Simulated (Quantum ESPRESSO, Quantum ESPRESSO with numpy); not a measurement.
# ZnSe (Stilleite) under uniaxial strain along [110], part 3 of 3

How do the gap, the valleys and the masses of ZnSe (Stilleite) change under stress along [110]? The cell was relaxed beforehand at this level; its volume lies 3.3 % over that of the starting entry.

Quantum ESPRESSO 7.5; DFT PBE, scalar-relativistic, plane waves, PseudoDojo norm-conserving pseudopotentials, table sr-pbe-0.4.1-standard.

So far, gap (eV): step 4 (band edges, strain +0 %) 1.16; step 8 (strain 0.005) 1.14; step 10 (strain -0.01) 1.13; step 12 (strain 0.01) 1.12; step 14 (strain -0.015) 1.12.

### 16. Band edges, strain +1.5 %

File bands.in:

```
&control
  verbosity = 'high'
   calculation = 'bands'
   prefix = 'x'
   outdir = './tmp'
   pseudo_dir = './pseudo'
/
&system
  nbnd = 26
   ibrav = 0
   nat = 2
   ntyp = 2
   ecutwfc = 86.0
   occupations = 'smearing'
   smearing = 'gaussian'
   degauss = 0.001
/
&electrons
  diago_full_acc = .true.
  diago_thr_init = 1.0d-9
   conv_thr = 1.0d-10
   mixing_beta = 0.7
   electron_maxstep = 100
/
ATOMIC_SPECIES
 Zn     65.3800  Zn.upf
 Se     78.9710  Se.upf
CELL_PARAMETERS angstrom
     0.021958246    2.885694489    2.841823765
     2.885694489    0.021958246    2.841823765
     2.907652734    2.907652734    0.000000000
ATOMIC_POSITIONS crystal
 Zn    -0.001206196  -0.001206196   0.001206196
 Se     0.751206196   0.751206196   0.748793804
K_POINTS crystal
 106
   0.000000000  0.000000000  0.000000000 1
   0.000027958  0.003674180  0.003702138 1
   0.003674180  0.000027958  0.003702138 1
   0.003618322  0.003618322  0.000000000 1
   0.002617807  0.002617807  0.005235614 1
  -0.002578268  0.002578268  0.000000000 1
   0.002578310  0.005156578  0.002617807 1
  -0.002538771  0.000039498  0.002617807 1
      [... 98 more points cut here ...]
```

Run with:

```
$ OMP_NUM_THREADS=1 mpirun -n 4 pw.x -nk 4 -in bands.in > bands.out
```

What it wrote:

```text
[banner, memory and clock lines left out]
Program PWSCF v.7.5

     Atomic positions and unit cell read from directory:
     ./tmp/x.save/

     Message from routine setup:
     using ibrav=0 with symmetry is DISCOURAGED, use correct ibrav instead

     G-vector sticks info

     bravais-lattice index     =            0
     lattice parameter (alat)  =       7.6537  a.u.
     unit-cell volume          =     319.3738 (a.u.)^3
     number of atoms/cell      =            2
     number of atomic types    =            2
     number of electrons       =        36.00
[...]
k = 0.0052-0.0000-0.0000 (  4322 PWs)   bands (ev):

[...]
19.3324  20.6436

          k =-0.0000 0.0052-0.0000 (  4322 PWs)   bands (ev):

[...]
19.3324  20.6436

          k =-0.0000 0.0000 0.0052 (  4323 PWs)   bands (ev):

[...]
19.3304  20.6421

     [... levels at further points cut ...]
          k = 0.0112-0.0112-0.0112 (  4321 PWs)   bands (ev):

[...]
-39.0210  -5.2129   1.3853   1.3891   1.3925   1.7197   1.7228   7.7418
     7.7835   7.8280   8.9688  13.5482  13.6255  13.7132  17.6123  19.0500
    19.3071  20.6777

     XML data file, pseudopotentials, collected wavefunctions
```

It took 20 s on 4 MPI ranks of Arm Neoverse V2, shared host; peak memory 0.18 GiB.

Principal masses from central differences at 0.008 and 0.03 1/Å; none where several bands meet, where no mass tensor could be fitted or where the gap at the point is too small for a parabola; 0.04 and 0.08 1/Å away from Γ, extrapolated to zero step, since the plane-wave count jumps with k; none for the valence maximum, since another band lies close below it and the curvature changes within a few kT or between the two step lengths. Band extrema:

```
      band  point  k1  k2  k3  valleys in the zone  degeneracy  E - E_VBM (eV)  direct gap there (eV)  m1 (m_e)  m2 (m_e)  m3 (m_e)  DOS mass of one valley (m_e)  conductivity mass (m_e)  non-parabolicity (1/eV)
conduction      Γ   0   0   0                    1           1           1.098                  1.098    0.0874    0.0881    0.0896                        0.0883                   0.0883                      0.9
   valence      Γ   0   0   0                    1           1               0                  1.098         -         -         -                             -                        -                        -
```

The gap is 1.098 eV, -61 meV against the first member of the series.

### 17. Cell, strain -2 %

The cell differs from the one that the last finished run ended in (c 4.112 → 3.970 Å, α 59.5 → 60.7°, β 59.5 → 60.7°; other edges change by under 0.2 %).

File relax.in:

```
&control
   calculation = 'relax'
   prefix = 'x'
   outdir = './tmp'
   pseudo_dir = './pseudo'
   tprnfor = .true.
   tstress = .true.
   forc_conv_thr = 1.5d-04
   etot_conv_thr = 1.0d-06
   nstep = 40
/
&system
   ibrav = 0
   nat = 2
   ntyp = 2
   ecutwfc = 86.0
   occupations = 'smearing'
   smearing = 'gaussian'
   degauss = 0.001
/
&electrons
   conv_thr = 1.0d-10
   mixing_beta = 0.7
   electron_maxstep = 100
/
&ions
/
ATOMIC_SPECIES
 Zn     65.3800  Zn.upf
 Se     78.9710  Se.upf
CELL_PARAMETERS angstrom
    -0.029423345    2.836812192    2.895822674
     2.836812192   -0.029423345    2.895822674
     2.807388847    2.807388847    0.000000000
ATOMIC_POSITIONS crystal
 Zn     0.000000000   0.000000000   0.000000000
 Se     0.750000000   0.750000000   0.750000000
K_POINTS automatic
 6 6 6 0 0 0
```

Run with:

```
$ OMP_NUM_THREADS=1 mpirun -n 4 pw.x -nk 4 -in relax.in > relax.out
```

What it wrote:

```text
[banner, memory and clock lines left out]
Program PWSCF v.7.5

     Message from routine setup:
     using ibrav=0 with symmetry is DISCOURAGED, use correct ibrav instead

     G-vector sticks info

     bravais-lattice index     =            0
     lattice parameter (alat)  =       7.6608  a.u.
     unit-cell volume          =     314.4945 (a.u.)^3
     number of atoms/cell      =            2
     number of atomic types    =            2
[...]
bfgs converged in   6 scf cycles and   5 bfgs steps
     (criteria: energy <  1.0E-06 Ry, force <  1.5E-04 Ry/Bohr)

     End of BFGS Geometry Optimization

     Final energy             =    -660.6599888370 Ry

     File ./tmp/x.bfgs deleted, as requested
Begin final coordinates

ATOMIC_POSITIONS (crystal)
Zn               0.0017116840        0.0017116840       -0.0017116840
Se               0.7482883160        0.7482883160        0.7517116840
End final coordinates

     XML data file, charge density, pseudopotentials, collected wavefunctions
[key lines of the parts left out:]
!    total energy              =    -660.65998884 Ry
the Fermi energy is     8.6084 ev
convergence has been achieved in   3 iterations
```

Wall time 64 s (4 MPI ranks); peak memory 0.18 GiB.

With a free strain of +0.05 % and +1.09 %, built into this cell, the stress on the free axes is gone.

### 18. Band edges, strain -2 %

File bands.in:

```
&control
  verbosity = 'high'
   calculation = 'bands'
   prefix = 'x'
   outdir = './tmp'
   pseudo_dir = './pseudo'
/
&system
  nbnd = 26
   ibrav = 0
   nat = 2
   ntyp = 2
   ecutwfc = 86.0
   occupations = 'smearing'
   smearing = 'gaussian'
   degauss = 0.001
/
&electrons
  diago_full_acc = .true.
  diago_thr_init = 1.0d-9
   conv_thr = 1.0d-10
   mixing_beta = 0.7
   electron_maxstep = 100
/
ATOMIC_SPECIES
 Zn     65.3800  Zn.upf
 Se     78.9710  Se.upf
CELL_PARAMETERS angstrom
    -0.029423345    2.836812192    2.895822674
     2.836812192   -0.029423345    2.895822674
     2.807388847    2.807388847    0.000000000
ATOMIC_POSITIONS crystal
 Zn     0.001711684   0.001711684  -0.001711684
 Se     0.748288316   0.748288316   0.751711684
K_POINTS crystal
 106
   0.000000000  0.000000000  0.000000000 1
  -0.000037463  0.003611941  0.003574478 1
   0.003611941 -0.000037463  0.003574478 1
   0.003687076  0.003687076  0.000000000 1
   0.002527538  0.002527538  0.005055076 1
  -0.002580519  0.002580519  0.000000000 1
   0.002580666  0.005161185  0.002527538 1
  -0.002633647 -0.000053128  0.002527538 1
      [... 98 more points cut here ...]
```

Run with:

```
$ OMP_NUM_THREADS=1 mpirun -n 4 pw.x -nk 4 -in bands.in > bands.out
```

What it wrote:

```text
[banner, memory and clock lines left out]
Program PWSCF v.7.5

     Atomic positions and unit cell read from directory:
     ./tmp/x.save/

     Message from routine setup:
     using ibrav=0 with symmetry is DISCOURAGED, use correct ibrav instead

     G-vector sticks info

     bravais-lattice index     =            0
     lattice parameter (alat)  =       7.6608  a.u.
     unit-cell volume          =     314.4945 (a.u.)^3
     number of atoms/cell      =            2
     number of atomic types    =            2
     number of electrons       =        36.00
[...]
k = 0.0052-0.0000-0.0000 (  4237 PWs)   bands (ev):

[...]
19.6546  20.7454

          k =-0.0000 0.0052-0.0000 (  4237 PWs)   bands (ev):

[...]
19.6546  20.7454

          k = 0.0000-0.0000 0.0052 (  4241 PWs)   bands (ev):

[...]
19.6578  20.7490

     [... levels at further points cut ...]
          k = 0.0112-0.0112-0.0112 (  4247 PWs)   bands (ev):

[...]
-38.8241  -5.0784   1.5626   1.5658   1.5758   1.9109   1.9162   7.9430
     7.9808   8.1126   9.2526  13.7267  13.8658  13.9796  17.8990  19.2474
    19.6325  20.7665

     XML data file, pseudopotentials, collected wavefunctions
```

Wall time 20 s (4 MPI ranks); peak memory 0.18 GiB; 78 s of CPU time.

Principal masses from central differences at 0.008 and 0.03 1/Å; none where several bands meet, where no mass tensor could be fitted or where the gap at the point is too small for a parabola; 0.04 and 0.08 1/Å away from Γ, extrapolated to zero step, since the plane-wave count jumps with k. Band extrema:

```
      band  point  k1  k2  k3  valleys in the zone  degeneracy  E - E_VBM (eV)  direct gap there (eV)  m1 (m_e)  m2 (m_e)  m3 (m_e)  DOS mass of one valley (m_e)  conductivity mass (m_e)  non-parabolicity (1/eV)
conduction      Γ   0   0   0                    1           1           1.101                  1.101    0.0894    0.0915    0.0928                        0.0912                   0.0912                     0.86
   valence      Γ   0   0   0                    1           1               0                  1.101    0.0847     0.651      3.68                         0.588                     0.22                      8.2
```

The gap is 1.101 eV, -58 meV against the first member of the series.

### 19. Cell, strain +2 %

The cell differs from the one that the last finished run ended in (c 3.970 → 4.132 Å, α 60.7 → 59.3°, β 60.7 → 59.3°; other edges change by under 0.2 %).

Changes to relax.in since step 17:

```diff
@@ -31,5 +31,5 @@
 CELL_PARAMETERS angstrom
-    -0.029423345    2.836812192    2.895822674
-     2.836812192   -0.029423345    2.895822674
-     2.807388847    2.807388847    0.000000000
+     0.029269755    2.892706392    2.834090656
+     2.892706392    0.029269755    2.834090656
+     2.921976147    2.921976147    0.000000000
 ATOMIC_POSITIONS crystal
```

Run with:

```
$ OMP_NUM_THREADS=1 mpirun -n 4 pw.x -nk 4 -in relax.in > relax.out
```

What it wrote:

```text
[banner, memory and clock lines left out]
Program PWSCF v.7.5

     Message from routine setup:
     using ibrav=0 with symmetry is DISCOURAGED, use correct ibrav instead

     G-vector sticks info

     bravais-lattice index     =            0
     lattice parameter (alat)  =       7.6530  a.u.
     unit-cell volume          =     320.0402 (a.u.)^3
     number of atoms/cell      =            2
     number of atomic types    =            2
[...]
bfgs converged in   6 scf cycles and   5 bfgs steps
     (criteria: energy <  1.0E-06 Ry, force <  1.5E-04 Ry/Bohr)

     End of BFGS Geometry Optimization

     Final energy             =    -660.6600188379 Ry

     File ./tmp/x.bfgs deleted, as requested
Begin final coordinates

ATOMIC_POSITIONS (crystal)
Zn              -0.0015940582       -0.0015940582        0.0015940582
Se               0.7515940582        0.7515940582        0.7484059418
End final coordinates

     XML data file, charge density, pseudopotentials, collected wavefunctions
[key lines of the parts left out:]
!    total energy              =    -660.66001884 Ry
the Fermi energy is     8.2254 ev
convergence has been achieved in   1 iterations
```

The job ended after 63 s (4 MPI ranks; peak memory 0.18 GiB).

With a free strain of -0.04 % and -1.07 %, built into this cell, the stress on the free axes is gone.

### 20. Band edges, strain +2 %

File bands.in:

```
&control
  verbosity = 'high'
   calculation = 'bands'
   prefix = 'x'
   outdir = './tmp'
   pseudo_dir = './pseudo'
/
&system
  nbnd = 26
   ibrav = 0
   nat = 2
   ntyp = 2
   ecutwfc = 86.0
   occupations = 'smearing'
   smearing = 'gaussian'
   degauss = 0.001
/
&electrons
  diago_full_acc = .true.
  diago_thr_init = 1.0d-9
   conv_thr = 1.0d-10
   mixing_beta = 0.7
   electron_maxstep = 100
/
ATOMIC_SPECIES
 Zn     65.3800  Zn.upf
 Se     78.9710  Se.upf
CELL_PARAMETERS angstrom
     0.029269755    2.892706392    2.834090656
     2.892706392    0.029269755    2.834090656
     2.921976147    2.921976147    0.000000000
ATOMIC_POSITIONS crystal
 Zn    -0.001594058  -0.001594058   0.001594058
 Se     0.751594058   0.751594058   0.748405942
K_POINTS crystal
 106
   0.000000000  0.000000000  0.000000000 1
   0.000037267  0.003683108  0.003720376 1
   0.003683108  0.000037267  0.003720376 1
   0.003608476  0.003608476  0.000000000 1
   0.002630703  0.002630703  0.005261406 1
  -0.002577999  0.002577999  0.000000000 1
   0.002577930  0.005155929  0.002630703 1
  -0.002525226  0.000052773  0.002630703 1
      [... 98 more points cut here ...]
```

Run with:

```
$ OMP_NUM_THREADS=1 mpirun -n 4 pw.x -nk 4 -in bands.in > bands.out
```

What it wrote:

```text
[banner, memory and clock lines left out]
Program PWSCF v.7.5

     Atomic positions and unit cell read from directory:
     ./tmp/x.save/

     Message from routine setup:
     using ibrav=0 with symmetry is DISCOURAGED, use correct ibrav instead

     G-vector sticks info

     bravais-lattice index     =            0
     lattice parameter (alat)  =       7.6530  a.u.
     unit-cell volume          =     320.0402 (a.u.)^3
     number of atoms/cell      =            2
     number of atomic types    =            2
     number of electrons       =        36.00
[...]
k = 0.0052 0.0000-0.0000 (  4329 PWs)   bands (ev):

[...]
19.3357  20.5625

          k = 0.0000 0.0052-0.0000 (  4329 PWs)   bands (ev):

[...]
19.3357  20.5625

          k =-0.0000 0.0000 0.0052 (  4327 PWs)   bands (ev):

[...]
19.3340  20.5608

     [... levels at further points cut ...]
          k = 0.0112-0.0112-0.0112 (  4329 PWs)   bands (ev):

[...]
-39.0457  -5.2303   1.3604   1.3650   1.3697   1.6931   1.6972   7.6941
     7.7598   7.8065   8.9282  13.4937  13.5973  13.7131  17.5753  18.9725
    19.3100  20.5964

     XML data file, pseudopotentials, collected wavefunctions
```

The job ended after 20 s (4 MPI ranks; peak memory 0.18 GiB).

Principal masses from central differences at 0.008 and 0.03 1/Å; none where several bands meet, where no mass tensor could be fitted or where the gap at the point is too small for a parabola; 0.04 and 0.08 1/Å away from Γ, extrapolated to zero step, since the plane-wave count jumps with k; none for the valence maximum, since another band lies close below it and the curvature changes within a few kT or between the two step lengths. Band extrema:

```
      band  point  k1  k2  k3  valleys in the zone  degeneracy  E - E_VBM (eV)  direct gap there (eV)  m1 (m_e)  m2 (m_e)  m3 (m_e)  DOS mass of one valley (m_e)  conductivity mass (m_e)  non-parabolicity (1/eV)
conduction      Γ   0   0   0                    1           1           1.079                  1.079    0.0866    0.0876    0.0895                        0.0879                   0.0879                     0.91
   valence      Γ   0   0   0                    1           1               0                  1.079         -         -         -                             -                        -                        -
```

The gap is 1.079 eV, -81 meV against the first member of the series.

### 21. The series

This step: DFT PBE, scalar-relativistic, plane waves, PseudoDojo norm-conserving pseudopotentials, table sr-pbe-0.4.1-standard (Quantum ESPRESSO with numpy post-processing).

Strain along 110 imposed, the two axes across it free; first free axis [1-10], second 001. Series, by row:

```
imposed strain  strain of the first free axis  strain of the second free axis  pressure (GPa)  volume (Å³/atom)  gap (eV)  VBM  CBM  electron conductivity mass (m_e)  hole conductivity mass (m_e)  next valence level below the top (eV)
         -0.02                        5.40e-4                         0.01087            0.53              23.3     1.101    Γ    Γ                            0.0912                          0.22                                      -
        -0.015                        4.20e-4                         0.00819            0.39             23.36     1.118    Γ    Γ                            0.0909                             -                                 0.0887
         -0.01                        3.20e-4                         0.00547            0.26             23.41     1.133    Γ    Γ                            0.0905                             -                                 0.0582
        -0.005                        2.60e-4                         0.00275            0.13             23.46     1.146    Γ    Γ                            0.0901                             -                                 0.0291
             0                              0                               0            0.01             23.51     1.159    Γ    Γ                            0.0897                         0.741                                      -
         0.005                       -1.60e-4                        -0.00257           -0.12             23.56     1.139    Γ    Γ                            0.0893                             -                                 0.0037
          0.01                       -2.40e-4                        -0.00528           -0.24             23.61     1.118    Γ    Γ                            0.0888                             -                                 0.0077
         0.015                       -3.30e-4                        -0.00798           -0.36             23.66     1.098    Γ    Γ                            0.0883                             -                                 0.0111
          0.02                       -4.30e-4                        -0.01068           -0.48             23.71     1.079    Γ    Γ                            0.0879                             -                                 0.0139
```

### 22. Summary of results

```yaml
strain_minus_2: gap 1.101 eV, electron conductivity mass 0.0912 mₑ
strain_minus_1p5: gap 1.118 eV, electron conductivity mass 0.0909 mₑ
strain_minus_1: gap 1.133 eV, electron conductivity mass 0.0905 mₑ
strain_minus_0p5: gap 1.146 eV, electron conductivity mass 0.0901 mₑ
strain_plus_0: gap 1.159 eV, electron conductivity mass 0.0897 mₑ
strain_plus_0p5: gap 1.139 eV, electron conductivity mass 0.0893 mₑ
strain_plus_1: gap 1.118 eV, electron conductivity mass 0.0888 mₑ
strain_plus_1p5: gap 1.098 eV, electron conductivity mass 0.0883 mₑ
strain_plus_2: gap 1.079 eV, electron conductivity mass 0.0879 mₑ
```

**Reading.** Under compression the gap changes by -29 meV for each per cent of compression (line through 5 points, worst residual 1 meV). Under tension the gap changes by -40 meV for each per cent of tension (line through 5 points, worst residual 0 meV). At small strain [1-10] responds with -0.03 times the imposed strain, and [001] with -0.53 times. The strain splits the valence top: the next level lies 58 meV below it at -1 % and 8 meV below it at +1 %. Without spin–orbit coupling, spacings that are not well above its splitting, and the hole masses, are not those of the real crystal. The structure type is kept, and no dislocations or phase changes relieve the strain. Valleys keep the names that they have in the unstrained crystal. Masses in the series are curvatures where the edge is a single band and thermal averages where it is degenerate or crowded, so they are not all alike in kind. Semilocal functionals usually give gaps that are too small, and light masses that are too light along with them. Spin–orbit coupling is left out, which can shift and split bands of the heavier elements.

[Launcher and loader lines and one remark on files are left out of these logs.]

[Logs are printed without paths, hosts, clocks, repeated set-up lines and the standing remarks that a program may print on its own settings, such as how far it seeks lower states.]

[Hosts, paths, dates, database ids (printed as entryN), source tags and the programs' standing remarks are cut or masked in the printed files.]
